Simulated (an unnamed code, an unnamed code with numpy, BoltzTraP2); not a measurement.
# CaC2: deformation potentials from strained cells

Aim: how do the band edges of CaC2 move and split under small strains? The cell was relaxed beforehand at this level; its volume lies 3.5 % under that of the starting entry.

Main program and level: unnamed code; DFT PBEsol, scalar-relativistic, plane waves, PAW.

Most raw output is cut from this account.

## (1) The starting structure

It takes space group I4/mmm (No. 139, tetragonal). The conventional cell has a = 3.820 Å, b = 3.820 Å, c = 6.338 Å, α = 90.00°, β = 90.00°, γ = 90.00°. Nearest to Ca lie 10 C at 2.54 to 2.77 Å. C has 1 C at 1.26 Å and 5 Ca at 2.54 to 2.77 Å nearest. Farther neighbours are not listed.

As a file:

```cif
data_structure
_symmetry_space_group_name_H-M 'I4/mmm'
_symmetry_Int_Tables_number 139
_cell_length_a 3.8200
_cell_length_b 3.8200
_cell_length_c 6.3383
_cell_angle_alpha 90.000
_cell_angle_beta 90.000
_cell_angle_gamma 90.000
_cell_volume 92.49
loop_
_atom_site_label
_atom_site_type_symbol
_atom_site_symmetry_multiplicity
_atom_site_Wyckoff_symbol
_atom_site_fract_x
_atom_site_fract_y
_atom_site_fract_z
_atom_site_occupancy
Ca1 Ca 2 a 0.00000 0.00000 0.00000 1
C1 C 4 e 0.50000 0.50000 0.09937 1
```

## (2) Tighter thresholds

The runs that follow take small differences, which need a base closer to rest than an ordinary relaxation gives.

The input, input.yaml:

```yaml
crystal:
  lattice:
    - [-1.9100023133, 1.9100023133, 3.1691554459]
    - [1.9100023133, -1.9100023133, 3.1691554459]
    - [1.9100023133, 1.9100023133, -3.1691554459]
  atoms:
    - { symbol: Ca, position: [0.0, 0.0, 0.0] }
    - { symbol: C, position: [0.5993662605, 0.5993662605, 0.0] }
    - { symbol: C, position: [0.4006337395, 0.4006337395, 0.0] }
kpoints:
  mp_grid: { grid: [10, 10, 10] }
hamiltonian:
  xc: pbesol
scf:
  occupations: { method: fixed }
output:
  forces: true
  stress: true
  eigenvalues: true
relax:
  adjacent_minimum: "off"
  f_tol: 0.001
  max_steps: 60
  cell: { stress_tol: 0.01 }
```

Launch:

```
> dft run input.yaml --threads 2 --pin off --max-ram 5120MiB --backend cpu --events-out ev --progress --plain --runs-dir out
```

Elapsed: 3.3 s, on 2 threads of Arm Neoverse V2, shared host; peak memory 0.35 GiB; 6.5 s of CPU time.

Little changed from the start: no atom moved by 0.005 Å and no cell edge by 0.1 %.

Numbers from this step:

- free energy: -2286.8902 eV
- pressure: -0.003476 GPa
- energy per atom: -762.2967 eV
- volume per atom: 15.42 Å³
- VBM k: 0.4, 0.4, -0.4
- CBM k: 0, 0, -0.5
- gap on the ground-state mesh: 1.054 eV
- direct gap on the ground-state mesh: 2.170 eV

## (3) Curvature at the band edges

The curvature is taken from levels at small steps around each extremum, in 13 directions and at two step lengths.

input.yaml, the sections that differ from step 2:

```yaml
scf:
  occupations: { method: gaussian, width: 0.01 }
  n_extra_bands: 9
output:
  eigenvalues: true
  eigenstates:
    kpoints:
      - [0.0, 0.0, -0.5]
      - [-0.00243189, 0.00243189, -0.49756811]
      - [0.00243189, -0.00243189, -0.49756811]
      - [0.004035094, 0.004035094, -0.504035094]
      - [0.0, 0.0, -0.496560788]
      - [-0.003439212, 0.003439212, -0.5]
      - [0.001133636, 0.004572849, -0.501133636]
      - [-0.004572849, -0.001133636, -0.495427151]
      [... 151 more points cut here ...]
checkpoint:
  read: start.run
  write: ck
  compress: false
  write_wavefunctions: false
  write_every: 100000
# crystal, kpoints, hamiltonian: as in step 2
# relax: removed
```

It took 3.3 s on 2 threads; peak memory 0.34 GiB.

Numbers from this step:

```
gap                             : 1.054 eV
least direct gap at the extrema : 2.170 eV
```

Principal masses from central differences at 0.008 and 0.03 1/Å; none where several bands meet, where no mass tensor could be fitted or where the gap at the point is too small for a parabola. Band extrema:

```csv
band,point,k1,k2,k3,valleys in the zone,degeneracy,E - E_VBM (eV),direct gap there (eV),m1 (m_e),m2 (m_e),m3 (m_e),DOS mass of one valley (m_e),conductivity mass (m_e),non-parabolicity (1/eV)
conduction,X,0,0,-0.5,2,1,1.054,2.17,0.307,0.331,1.42,0.525,0.43,-
valence,Γ-M 0.81,0.4052,0.4052,-0.4052,2,1,0,3.232,2.29,2.29,2.81,2.45,2.44,-
valence,P,0.25,0.25,0.25,2,1,-0.4047,3.597,0.615,2.87,2.87,1.72,1.29,-
```

The refined gap is 1.054 eV, within a few meV of the value on the ground-state mesh.

## (4) Strained cell: uniform, +0.5 %

Uniform scaling of the cell gives the volume potentials and the stiffness against it.

The cell differs from the one that the last finished run ended in (a 4.164 → 4.185 Å, b 4.164 → 4.185 Å, c 4.164 → 4.185 Å).

The input, input.yaml:

```yaml
crystal:
  lattice:
    - [-1.9195523249, 1.9195523249, 3.1850012231]
    - [1.9195523249, -1.9195523249, 3.1850012231]
    - [1.9195523249, 1.9195523249, -3.1850012231]
  atoms:
    - { symbol: Ca, position: [0.0, 0.0, 0.0] }
    - { symbol: C, position: [0.5993662605, 0.5993662605, 0.0] }
    - { symbol: C, position: [0.4006337395, 0.4006337395, 0.0] }
kpoints:
  mp_grid: { grid: [8, 8, 8] }
hamiltonian:
  xc: pbesol
scf:
  occupations: { method: gaussian, width: 0.01 }
  n_extra_bands: 6
output:
  forces: true
  stress: true
  eigenvalues: true
  eigenstates:
    kpoints:
      - [0.5, 0.5, 0.0]
      - [0.0, 0.0, 0.5]
      - [-0.405223627, -0.405223627, 0.405223627]
  write_potential: true
  volumetric_format: npy
relax:
  adjacent_minimum: "off"
  f_tol: 0.002
  max_steps: 30
```

Elapsed: 4 s, on 2 threads; peak memory 0.33 GiB.

The steps of the relaxation:

```csv
step,energy less that of the first step (eV),largest force component (eV/Å)
1,0.0000,0.4102
2,-0.0011,0.0672
3,-0.0011,0.0008
4,-0.0011,0.0008
```

The run keeps the 16 symmetry operations that it works with, so distortions that break them were not tested.

From the run's Fermi level; bands 1 to 9 are filled. Levels at the listed points:

```csv
k1,k2,k3,band 7 (eV),band 8 (eV),band 9 (eV),band 10 (eV),band 11 (eV),band 12 (eV)
0.5,0.5,0,-3.319,-2.13,-1.645,0.5574,5.231,6.03
0,0,0.5,-3.319,-2.13,-1.645,0.5574,5.231,6.03
-0.4052,-0.4052,0.4052,-2.12,-2.12,-0.5507,2.692,5.447,5.785
```

The pressure is -0.95 GPa.

The energy fell by 0.001 eV; the atoms end within 0.005 Å of the sites as typed.

## (5) Strained cell: uniform, -0.5 %

The same strain reversed: the difference of the two runs gives the linear term.

The cell differs from the one that the last finished run ended in (a 4.185 → 4.143 Å, b 4.185 → 4.143 Å, c 4.185 → 4.143 Å).

input.yaml: that of step 4 with these lines changed.

```diff
@@ -2,5 +2,5 @@
   lattice:
-    - [-1.9195523249, 1.9195523249, 3.1850012231]
-    - [1.9195523249, -1.9195523249, 3.1850012231]
-    - [1.9195523249, 1.9195523249, -3.1850012231]
+    - [-1.9004523017, 1.9004523017, 3.1533096687]
+    - [1.9004523017, -1.9004523017, 3.1533096687]
+    - [1.9004523017, 1.9004523017, -3.1533096687]
   atoms:
```

It took 3.9 s on 2 threads; peak memory 0.33 GiB.

The steps of the relaxation:

```csv
step,energy less that of the first step (eV),largest force component (eV/Å)
1,0.0000,0.4253
2,-0.0011,0.0640
3,-0.0011,0.0007
4,-0.0011,0.0007
```

The run keeps the 16 symmetry operations that it works with, so distortions that break them were not tested.

From the run's Fermi level; bands 1 to 9 are filled. Levels at the listed points:

```csv
k1,k2,k3,band 7 (eV),band 8 (eV),band 9 (eV),band 10 (eV),band 11 (eV),band 12 (eV)
0.5,0.5,0,-3.323,-2.087,-1.635,0.5017,5.341,6.223
0,0,0.5,-3.323,-2.087,-1.635,0.5017,5.341,6.223
-0.4052,-0.4052,0.4052,-2.094,-2.094,-0.4956,2.725,5.692,5.91
```

The pressure is 1.01 GPa.

The energy fell by 0.001 eV; the atoms end within 0.005 Å of the sites as typed.

## (6) Strained cell: along x, +0.5 %

A stretch along x gives the potentials and stresses for that axis.

input.yaml: that of step 5 with these lines changed.

```diff
@@ -2,5 +2,5 @@
   lattice:
-    - [-1.9004523017, 1.9004523017, 3.1533096687]
-    - [1.9004523017, -1.9004523017, 3.1533096687]
-    - [1.9004523017, 1.9004523017, -3.1533096687]
+    - [-1.9195523249, 1.9100023133, 3.1691554459]
+    - [1.9195523249, -1.9100023133, 3.1691554459]
+    - [1.9195523249, 1.9100023133, -3.1691554459]
   atoms:
```

Elapsed: 3.5 s, on 2 threads; peak memory 0.35 GiB.

No atom moved by 0.005 Å in the relaxation.

From the run's Fermi level; bands 1 to 9 are filled. Levels at the listed points:

```csv
k1,k2,k3,band 7 (eV),band 8 (eV),band 9 (eV),band 10 (eV),band 11 (eV),band 12 (eV)
0.5,0.5,0,-3.317,-2.106,-1.645,0.5433,5.301,6.096
0,0,0.5,-3.317,-2.106,-1.645,0.5433,5.301,6.096
-0.4052,-0.4052,0.4052,-2.124,-2.095,-0.5357,2.709,5.528,5.834
```

## (7) Strained cell: along x, -0.5 %

The opposite sign, so that central differences cancel the even orders.

input.yaml: that of step 6 with these lines changed.

```diff
@@ -2,5 +2,5 @@
   lattice:
-    - [-1.9195523249, 1.9100023133, 3.1691554459]
-    - [1.9195523249, -1.9100023133, 3.1691554459]
-    - [1.9195523249, 1.9100023133, -3.1691554459]
+    - [-1.9004523017, 1.9100023133, 3.1691554459]
+    - [1.9004523017, -1.9100023133, 3.1691554459]
+    - [1.9004523017, 1.9100023133, -3.1691554459]
   atoms:
```

Wall time 3.5 s (2 threads); peak memory 0.35 GiB.

No atom moved by 0.005 Å in the relaxation.

From the run's Fermi level; bands 1 to 9 are filled. Levels at the listed points:

```csv
k1,k2,k3,band 7 (eV),band 8 (eV),band 9 (eV),band 10 (eV),band 11 (eV),band 12 (eV)
0.5,0.5,0,-3.323,-2.11,-1.633,0.5185,5.272,6.158
0,0,0.5,-3.323,-2.11,-1.633,0.5185,5.272,6.158
-0.4052,-0.4052,0.4052,-2.117,-2.087,-0.5092,2.709,5.611,5.832
```

## (8) Strained cell: along z, +0.5 %

A stretch along z gives the potentials and stresses for that axis.

input.yaml: that of step 7 with these lines changed.

```diff
@@ -2,5 +2,5 @@
   lattice:
-    - [-1.9004523017, 1.9100023133, 3.1691554459]
-    - [1.9004523017, -1.9100023133, 3.1691554459]
-    - [1.9004523017, 1.9100023133, -3.1691554459]
+    - [-1.9100023133, 1.9100023133, 3.1850012231]
+    - [1.9100023133, -1.9100023133, 3.1850012231]
+    - [1.9100023133, 1.9100023133, -3.1850012231]
   atoms:
```

Elapsed: 4 s, on 2 threads; peak memory 0.33 GiB.

From the run's Fermi level; bands 1 to 9 are filled. Levels at the listed points:

```csv
k1,k2,k3,band 7 (eV),band 8 (eV),band 9 (eV),band 10 (eV),band 11 (eV),band 12 (eV)
0.5,0.5,0,-3.327,-2.136,-1.635,0.5312,5.201,6.09
0,0,0.5,-3.327,-2.136,-1.635,0.5312,5.201,6.09
-0.4052,-0.4052,0.4052,-2.115,-2.115,-0.5269,2.69,5.527,5.781
```

The relaxation ends 0.4 meV an atom lower, with a largest force component of 8.1e-4 eV/Å.

## (9) Strained cell: along z, -0.5 %

input.yaml: that of step 8 with these lines changed.

```diff
@@ -2,5 +2,5 @@
   lattice:
-    - [-1.9100023133, 1.9100023133, 3.1850012231]
-    - [1.9100023133, -1.9100023133, 3.1850012231]
-    - [1.9100023133, 1.9100023133, -3.1850012231]
+    - [-1.9100023133, 1.9100023133, 3.1533096687]
+    - [1.9100023133, -1.9100023133, 3.1533096687]
+    - [1.9100023133, 1.9100023133, -3.1533096687]
   atoms:
```

Run time: 4 s. Hardware: 2 threads; peak memory 0.33 GiB; 7.5 s of CPU time.

From the run's Fermi level; bands 1 to 9 are filled. Levels at the listed points:

```csv
k1,k2,k3,band 7 (eV),band 8 (eV),band 9 (eV),band 10 (eV),band 11 (eV),band 12 (eV)
0.5,0.5,0,-3.317,-2.084,-1.647,0.527,5.37,6.16
0,0,0.5,-3.317,-2.084,-1.647,0.527,5.37,6.16
-0.4052,-0.4052,0.4052,-2.102,-2.102,-0.5224,2.725,5.608,5.912
```

The relaxation ends 0.4 meV an atom lower, with a largest force component of 7.5e-4 eV/Å.

## (10) Deformation potentials

Levels of different cells share no zero. Differences between bands need none; single edges are taken against the potential at the nuclei and a deep semicore band.

This step: DFT PBEsol, scalar-relativistic, plane waves, PAW (unnamed code with numpy post-processing).

This step gave:

| Property | Result |
| --- | --- |
| modulus for uniform scaling (Voigt) | 65.1 GPa |
| conduction volume potential | 7.985 eV, from the deepest semicore band |
| valence volume potential | 4.293 eV, from the deepest semicore band |
| longitudinal constants | 103.9, 103.9, 246.6 GPa, along x, y and z of the run's Cartesian frame, ions relaxed |
| effective acoustic potentials | 8.72, 6.74 eV, electrons and holes, as the scattering model takes them: the volume part, with a shear part where a uniaxial potential or b and d were obtained; below cubic symmetry the r.m.s. over the strain directions that were run, each counted once |
| bulk modulus | 58.6 GPa |
| volume deformation potential of the gap | 3.692 eV, dE_gap/dlnV |
| pressure coefficient of the gap | -74.1 meV/GPa |

Central differences at +-0.005; hydro per unit volume strain; mean over a degenerate set; potential at the nuclei: smooth potential under a Gaussian of 0.2 Å, mean over atoms; neither reference gives absolute potentials. Deformation, by row:

```csv
strain,band,point,kx (Å⁻¹),ky (Å⁻¹),kz (Å⁻¹),"dE/d(strain), from the electrostatic potential at the nuclei (eV)",the same from the deepest semicore band (eV),lowest branch less the mean (eV),highest branch less the mean (eV)
hydro,conduction,X,0.822,-0.822,0,5.469,7.985,-,-
hydro,valence,Γ-M 0.81,0,0,-0.803,1.777,4.293,-,-
xx,conduction,X,0.822,-0.822,0,4.596,6.877,-,-
xx,valence,Γ-M 0.81,0,0,-0.803,-0.532,1.749,-,-
zz,conduction,X,0.822,-0.822,0,7.204,10.23,-,-
zz,valence,Γ-M 0.81,0,0,-0.803,6.341,9.368,-,-
```

One per cent more volume, by uniform scaling, moves the gap of 1.05 eV by +37 meV.

## (11) What came out

```yaml
modulus_for_uniform_scaling_voigt: 65.1 GPa
conduction_volume_potential: 7.985 eV, from the deepest semicore band
valence_volume_potential: 4.293 eV, from the deepest semicore band
longitudinal_constants: 103.9, 103.9, 246.6 GPa, along x, y and z of the run's Cartesian frame, ions relaxed
effective_acoustic_potentials: 8.72, 6.74 eV, electrons and holes, as the scattering model takes them: the volume part, with a shear part where a uniaxial potential or b and d were obtained; below cubic symmetry the r.m.s. over the strain directions that were run, each counted once
bulk_modulus: 58.6 GPa
volume_deformation_potential_of_the_gap: 3.692 eV, dE_gap/dlnV
pressure_coefficient_of_the_gap: -74.1 meV/GPa
```

**Reading.** The gap changes by 3.69 eV per unit of uniform volume strain, and by -74 meV per GPa of hydrostatic pressure. Uniform shrinking of the cell narrows the gap. Pressure strains the axes unevenly, so the pressure coefficient follows from the strain along each axis and is not the volume potential over the bulk modulus. Differences between bands need no reference. Shifts of a single edge depend on the reference, and neither one used here is absolute. Below cubic symmetry pressure strains the axes unequally, so the pressure coefficient is built from the potentials along the axes and differs from −a/B.

[Launcher and loader lines and one remark on files are left out of these logs.]

[Logs are printed without paths, hosts, clocks, repeated set-up lines and the standing remarks that a program may print on its own settings, such as how far it seeks lower states.]

[Hosts, paths, dates, database ids (printed as entryN), source tags and the programs' standing remarks are cut or masked in the printed files.]
